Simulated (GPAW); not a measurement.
**Local fields in the dielectric function of FeS2 (Marcasite)**

Wanted: the dielectric function of FeS2 (Marcasite), with cost.

Program: GPAW 26.7.0. Level of theory: LDA and many-body steps on it, plane waves. Results are calculated unless marked as measured.

This is a report of a sequence of runs, with most program output left out.

The database entry behind the starting cell differs from later determinations by our own check (an axis about 0.6 % short against later determinations), so it need not match the best structure at ambient conditions.

### Step 1. Starting point

The structure is orthorhombic, space group Pnnm (No. 58). The conventional cell has a = 4.440 Å, b = 5.390 Å, c = 3.370 Å, α = 90.00°, β = 90.00°, γ = 90.00°. Fe has 6 S at 2.21 to 2.24 Å nearest. Nearest to S lie 3 Fe at 2.21 to 2.24 Å and 1 S at 2.25 Å. Farther neighbours and most contacts between anions are not listed.

Coordinates:

```
Fe S
1.0
     4.44000    0.00000    0.00000
     0.00000    5.39000    0.00000
     0.00000    0.00000    3.37000
Fe S
2 4
Direct
  0.00000 0.00000 0.00000
  0.50000 0.50000 0.50000
  0.20300 0.37500 0.00000
  0.29700 0.87500 0.50000
  0.79700 0.62500 0.00000
  0.70300 0.12500 0.50000
```

The cell and positions come from the Crystallography Open Database and are kept as given unless a step says otherwise.

### Step 2. Empty states on the mesh, 6×6×8 mesh, 107 bands

This step: GPAW 26.7.0; DFT, LDA, plane waves, PAW.

The sums over transitions need many empty states on a uniform mesh; this step solves for them.

Input file run.py:

```python
import json
import numpy as np
from gpaw.mpi import world
from gpaw import GPAW

calc = GPAW('gs.gpw').fixed_density(kpts={'size': (6, 6, 8), 'gamma': True},
    nbands=124,
    convergence={'bands': 107},
    txt='nscf.txt')
calc.write('full.gpw', mode='all')
res = {}
kpts = calc.get_ibz_k_points()
res['kpts'] = kpts
res['eigenvalues'] = [calc.get_eigenvalues(kpt=k) for k in range(len(kpts))]
res['n_electrons'] = calc.get_number_of_electrons()

if world.rank == 0:
    with open('result.json', 'w') as f:
        json.dump(res, f, default=lambda x: x.tolist())
```

Started as:

```console
> mpirun -n 4 gpaw python run.py
```

Wall time 4.4 min (4 MPI ranks of Arm Neoverse V1, shared host); peak memory 1.4 GiB.

Numbers from this step:

| Property | Result |
| --- | --- |
| gap | 0.7488 eV |
| k of the valence top | 0.1667, 0, 0.25 |
| k of the conduction bottom | 0, 0.5, 0.5 |
| least direct gap | 1.061 eV |
| k points computed | 100 |
| lowest point of the top converged band, above the valence top | 45.69 eV |

On this mesh the gap is 0.749 eV.

### Step 3. RPA response

The response function is computed on a frequency grid, with local fields up to the given cutoff.

This step: linear response, RPA, on LDA, plane waves, PAW.

Input file run.py:

```python
import json
import numpy as np
from gpaw.mpi import world
from gpaw.response.df import DielectricFunction

df = DielectricFunction('full.gpw',
    ecut=50,
    nbands=107,
    eta=0.2,
    frequencies={'type': 'nonlinear', 'domega0': 0.05, 'omega2': 10.0},
    intraband=False,
    txt='df.txt')
res = {'optical': {}, 'eels': []}
for d in 'xyz':
    y0, y = df.get_dielectric_function(direction=d, xc='RPA', filename=None)
    res['optical'][d] = [y0.real, y0.imag, y.real, y.imag]
res['w'] = df.get_frequencies()
for q_c in [[0.1666666667, 0, 0], [0.5, 0, 0], [0.8333333333, 0, 0], [1.1666666667, 0, 0]]:
    res['eels'].append(df.get_eels_spectrum(q_c=q_c, xc='RPA', filename=None))

if world.rank == 0:
    with open('result.json', 'w') as f:
        json.dump(res, f, default=lambda x: x.tolist())
```

Started as:

```console
> mpirun -n 4 gpaw python run.py
```

Wall time 94 s (4 MPI ranks); peak memory 1.4 GiB.

This step gave:

| Item | Value |
| --- | --- |
| ε at zero frequency | 20.39 |
| the same without local fields | 21.26 |

The static value is 20.39.

The ε₂ has structure finer than the step of the table below, so its rows give means over 2.5 eV, whole bins alone (the curve runs from 0 to 39.8 eV). Peaks (eV: height): xx, no local fields 2.60: 22.0, 10.40: 20.5; xx, local fields 2.60: 22.1, 11.60: 10.1; yy, no local fields 2.60: 23.1, 10.40: 24.3; yy, local fields 2.80: 23.6, 11.60: 10.8; zz, no local fields 2.40: 16.8, 9.80: 27.7.

RPA, broadening 0.2 eV. Table of ε₂ by photon energy; means over each step:

| photon energy (eV) | xx, no local fields | xx, local fields | yy, no local fields | yy, local fields | zz, no local fields | zz, local fields |
| --- | --- | --- | --- | --- | --- | --- |
| 2.5 | 16.4 | 16.5 | 16.5 | 16.8 | 13.7 | 13.8 |
| 5.0 | 10.4 | 9.81 | 9.46 | 9.45 | 7.92 | 7.74 |
| 7.5 | 6.36 | 5.43 | 4.99 | 4.56 | 5.15 | 4.71 |
| 10.0 | 13.9 | 5.45 | 14.5 | 6.63 | 15.4 | 7.20 |
| 12.5 | 5.37 | 7.19 | 5.39 | 6.90 | 5.92 | 6.69 |
| 15.0 | 2.52 | 5.62 | 2.88 | 4.66 | 3.24 | 5.16 |
| 17.5 | 0.956 | 1.74 | 1.07 | 2.02 | 1.25 | 2.28 |
| 20.0 | 0.500 | 0.750 | 0.474 | 0.906 | 0.497 | 1.08 |
| 22.5 | 0.363 | 0.559 | 0.362 | 0.682 | 0.344 | 0.809 |
| 25.0 | 0.233 | 0.375 | 0.217 | 0.398 | 0.212 | 0.444 |
| 27.5 | 0.139 | 0.184 | 0.123 | 0.195 | 0.130 | 0.197 |
| 30.0 | 0.103 | 0.115 | 0.0924 | 0.116 | 0.103 | 0.145 |
| 32.5 | 0.0917 | 0.0884 | 0.0904 | 0.0876 | 0.0903 | 0.114 |
| 35.0 | 0.0775 | 0.0732 | 0.0799 | 0.0703 | 0.0780 | 0.0818 |
| 37.5 | 0.0659 | 0.0572 | 0.0671 | 0.0544 | 0.0673 | 0.0607 |

The loss function has structure finer than the step of the table below, so its rows give means over 2 eV, whole bins alone (the curve runs from 0 to 39.8 eV). Peaks (eV: height): xx 29.6: 8.45; yy 29.8: 8.28; zz 30.2: 6.77.

Optical limit, local fields. The loss function by energy loss; means over each step:

| energy loss (eV) | xx | yy | zz |
| --- | --- | --- | --- |
| 2 | 0.0241 | 0.0211 | 0.0273 |
| 4 | 0.0768 | 0.0778 | 0.0911 |
| 6 | 0.132 | 0.155 | 0.155 |
| 8 | 0.183 | 0.164 | 0.134 |
| 10 | 0.141 | 0.121 | 0.0990 |
| 12 | 0.125 | 0.128 | 0.131 |
| 14 | 0.152 | 0.167 | 0.172 |
| 16 | 0.126 | 0.169 | 0.165 |
| 18 | 0.152 | 0.197 | 0.200 |
| 20 | 0.279 | 0.331 | 0.335 |
| 22 | 0.498 | 0.521 | 0.496 |
| 24 | 0.766 | 0.713 | 0.617 |
| 26 | 1.14 | 1.09 | 0.870 |
| 28 | 3.37 | 3.02 | 2.56 |
| 30 | 7.18 | 7.21 | 6.27 |
| 32 | 2.59 | 2.82 | 3.93 |
| 34 | 0.951 | 0.939 | 1.42 |
| 36 | 0.497 | 0.485 | 0.645 |
| 38 | 0.289 | 0.271 | 0.334 |

RPA, local fields; q along the first reciprocal vector. -Im 1/eps(q) against energy loss; read off at these points:

| energy loss (eV) | q = 0.236 1/A | q = 0.708 1/A | q = 1.179 1/A | q = 1.651 1/A |
| --- | --- | --- | --- | --- |
| 0.0 | 0 | 0 | 0 | 0 |
| 2.0 | 0.0218 | 0.0161 | 0.0105 | 0.00890 |
| 4.0 | 0.0670 | 0.0555 | 0.0376 | 0.0246 |
| 6.0 | 0.111 | 0.0995 | 0.0804 | 0.0722 |
| 8.0 | 0.187 | 0.154 | 0.123 | 0.120 |
| 10.0 | 0.207 | 0.199 | 0.200 | 0.129 |
| 12.0 | 0.241 | 0.247 | 0.219 | 0.178 |
| 14.0 | 0.325 | 0.278 | 0.242 | 0.236 |
| 16.0 | 0.422 | 0.391 | 0.36 | 0.349 |
| 18.0 | 0.788 | 0.613 | 0.536 | 0.421 |
| 20.0 | 1.32 | 0.968 | 0.679 | 0.478 |
| 22.0 | 1.96 | 1.44 | 0.885 | 0.563 |
| 24.0 | 2.55 | 1.85 | 1.24 | 0.776 |
| 26.0 | 3.02 | 2.53 | 1.66 | 1.02 |
| 26.8 | 2.52 | 2.57 | 1.72 | 1.02 |
| 28.0 | 1.75 | 2.22 | 1.67 | 1.08 |
| 29.0 | 1.31 | 1.76 | 1.80 | 1.17 |
| 29.2 | 1.21 | 1.64 | 1.83 | 1.16 |
| 30.0 | 0.958 | 1.24 | 1.71 | 1.11 |
| 32.0 | 0.576 | 0.741 | 1.17 | 1.09 |
| 34.0 | 0.434 | 0.545 | 0.780 | 0.897 |
| 36.0 | 0.342 | 0.401 | 0.620 | 0.765 |
| 38.0 | 0.282 | 0.328 | 0.483 | 0.669 |

### Step 4. ALDA response

This step: linear response, ALDA, on LDA, plane waves, PAW.

Changes to run.py since step 3:

```diff
@@ -14,7 +14,7 @@
 for d in 'xyz':
-    y0, y = df.get_dielectric_function(direction=d, xc='RPA', filename=None)
+    y0, y = df.get_dielectric_function(direction=d, xc='ALDA', filename=None)
     res['optical'][d] = [y0.real, y0.imag, y.real, y.imag]
 res['w'] = df.get_frequencies()
-for q_c in [[0.1666666667, 0, 0], [0.5, 0, 0], [0.8333333333, 0, 0], [1.1666666667, 0, 0]]:
-    res['eels'].append(df.get_eels_spectrum(q_c=q_c, xc='RPA', filename=None))
+for q_c in [[0.8333333333, 0, 0]]:
+    res['eels'].append(df.get_eels_spectrum(q_c=q_c, xc='ALDA', filename=None))
```

Started as:

```console
> mpirun -n 4 gpaw python run.py
```

The job ended after 52 s (4 MPI ranks; peak memory 1.6 GiB; 3.5 min of CPU time).

This step gave:

```yaml
eps_at_zero_frequency: 20.80
the_same_without_local_fields: 21.26
```

The static value is 20.80.

### Step 5. RPA response, local-field cutoff (6×6×8 mesh, 107 bands, screening to 15 eV, broadening 0.2 eV)

This step: linear response, RPA, on LDA, plane waves, PAW.

Changes to run.py since step 4:

```diff
@@ -6,3 +6,3 @@
 df = DielectricFunction('full.gpw',
-    ecut=50,
+    ecut=15,
     nbands=107,
@@ -14,3 +14,3 @@
 for d in 'xyz':
-    y0, y = df.get_dielectric_function(direction=d, xc='ALDA', filename=None)
+    y0, y = df.get_dielectric_function(direction=d, xc='RPA', filename=None)
     res['optical'][d] = [y0.real, y0.imag, y.real, y.imag]
@@ -18,3 +18,3 @@
 for q_c in [[0.8333333333, 0, 0]]:
-    res['eels'].append(df.get_eels_spectrum(q_c=q_c, xc='ALDA', filename=None))
+    res['eels'].append(df.get_eels_spectrum(q_c=q_c, xc='RPA', filename=None))
```

Started as:

```console
> mpirun -n 4 gpaw python run.py
```

Elapsed: 44 s, on 4 MPI ranks; peak memory 1.3 GiB.

This step gave:

* ε at zero frequency: 21.20
* the same without local fields: 21.26

The static value is 21.20.

### Step 6. RPA response, fewer bands (6×6×8 mesh, 22 bands, screening to 50 eV, broadening 0.2 eV)

Changes to run.py since step 5:

```diff
@@ -6,4 +6,4 @@
 df = DielectricFunction('full.gpw',
-    ecut=15,
-    nbands=107,
+    ecut=50,
+    nbands=22,
     eta=0.2,
@@ -17,3 +17,3 @@
 res['w'] = df.get_frequencies()
-for q_c in [[0.8333333333, 0, 0]]:
+for q_c in []:
     res['eels'].append(df.get_eels_spectrum(q_c=q_c, xc='RPA', filename=None))
```

Started as:

```console
> mpirun -n 4 gpaw python run.py
```

Elapsed: 6.3 s, on 4 MPI ranks; peak memory 1.2 GiB; 25 s of CPU time.

Numbers from this step:

| Quantity | Value |
| --- | --- |
| ε at zero frequency | 10.11 |
| the same without local fields | 10.22 |

### Step 7. RPA response, scissors (6×6×8 mesh, 107 bands, screening to 50 eV, broadening 0.2 eV)

Changes to run.py since step 6:

```diff
@@ -7,3 +7,3 @@
     ecut=50,
-    nbands=22,
+    nbands=107,
     eta=0.2,
@@ -11,2 +11,3 @@
     intraband=False,
+    eshift=1.0,
     txt='df.txt')
```

Started as:

```console
> mpirun -n 4 gpaw python run.py
```

The job ended after 28 s (4 MPI ranks; peak memory 1.4 GiB).

Numbers from this step:

* ε at zero frequency: 15.65
* the same without local fields: 16.39

The static value is 15.65.

### Step 8. RPA response, q off the mesh (6×6×8 mesh, 107 bands, screening to 30 eV, broadening 0.2 eV)

Changes to run.py since step 7:

```diff
@@ -6,3 +6,3 @@
 df = DielectricFunction('full.gpw',
-    ecut=50,
+    ecut=30,
     nbands=107,
@@ -11,3 +11,2 @@
     intraband=False,
-    eshift=1.0,
     txt='df.txt')
@@ -18,3 +17,3 @@
 res['w'] = df.get_frequencies()
-for q_c in []:
+for q_c in [[0.137, 0, 0]]:
     res['eels'].append(df.get_eels_spectrum(q_c=q_c, xc='RPA', filename=None))
```

Started as:

```console
> mpirun -n 4 gpaw python run.py
```

Wall time 38 s (4 MPI ranks); peak memory 1.3 GiB.

The run stopped with an error after 38 s.

The program's words: ValueError: Requested k-point is not on the grid. Please check that your q-points of interest are commensurate with the k-point grid.

The fault put into this input: q off the mesh.

### Step 9. The runs together

Times are wall times on 4 MPI ranks of Arm Neoverse V1, shared host, good to a factor of about two.

| run | ε(0) | without local fields | time |
| --- | --- | --- | --- |
| RPA response | 20.39 | 21.26 | 94 s |
| ALDA response | 20.80 | 21.26 | 52 s |
| RPA response, local-field cutoff (6×6×8 mesh, 107 bands, screening to 15 eV, broadening 0.2 eV) | 21.20 | 21.26 | 44 s |
| RPA response, fewer bands (6×6×8 mesh, 22 bands, screening to 50 eV, broadening 0.2 eV) | 10.11 | 10.22 | 6.3 s |
| RPA response, scissors (6×6×8 mesh, 107 bands, screening to 50 eV, broadening 0.2 eV) | 15.65 | 16.39 | 28 s |

### Step 10. Results

| Property | Result |
| --- | --- |
| RPA response | ε(0) 20.39 |
| ALDA response | ε(0) 20.80 |
| RPA response, local-field cutoff (6×6×8 mesh, 107 bands, screening to 15 eV, broadening 0.2 eV) | ε(0) 21.20 |
| RPA response, fewer bands (6×6×8 mesh, 22 bands, screening to 50 eV, broadening 0.2 eV) | ε(0) 10.11 |
| RPA response, scissors (6×6×8 mesh, 107 bands, screening to 50 eV, broadening 0.2 eV) | ε(0) 15.65 |

In the optical limit the electronic ε(0) is 20.39, against 21.26 without local fields. ALDA response: ε(0) = 20.80. RPA response, local-field cutoff (6×6×8 mesh, 107 bands, screening to 15 eV, broadening 0.2 eV): ε(0) = 21.20. RPA response, fewer bands (6×6×8 mesh, 22 bands, screening to 50 eV, broadening 0.2 eV): ε(0) = 10.11. RPA response, scissors (6×6×8 mesh, 107 bands, screening to 50 eV, broadening 0.2 eV): ε(0) = 15.65. ε(0) converges slowly with a Γ-centred mesh, and this one is not shown settled. Unless a shift is named, the levels are those of the density functional, and only a kernel with a long-range part can bind an exciton.

[Paths, hosts, dates, memory and timing lines, banners, echoed tables and standing remarks are left out of the program output.]

[Logs are printed without paths, hosts, clocks, repeated set-up lines and the standing remarks that a program may print on its own settings, such as how far it seeks lower states.]

[Runs of the session that timed out or met a known fault of the program may be left out.]

[Hosts, paths, dates, database ids (printed as entryN), source tags and the programs' standing remarks are cut or masked in the printed files.]
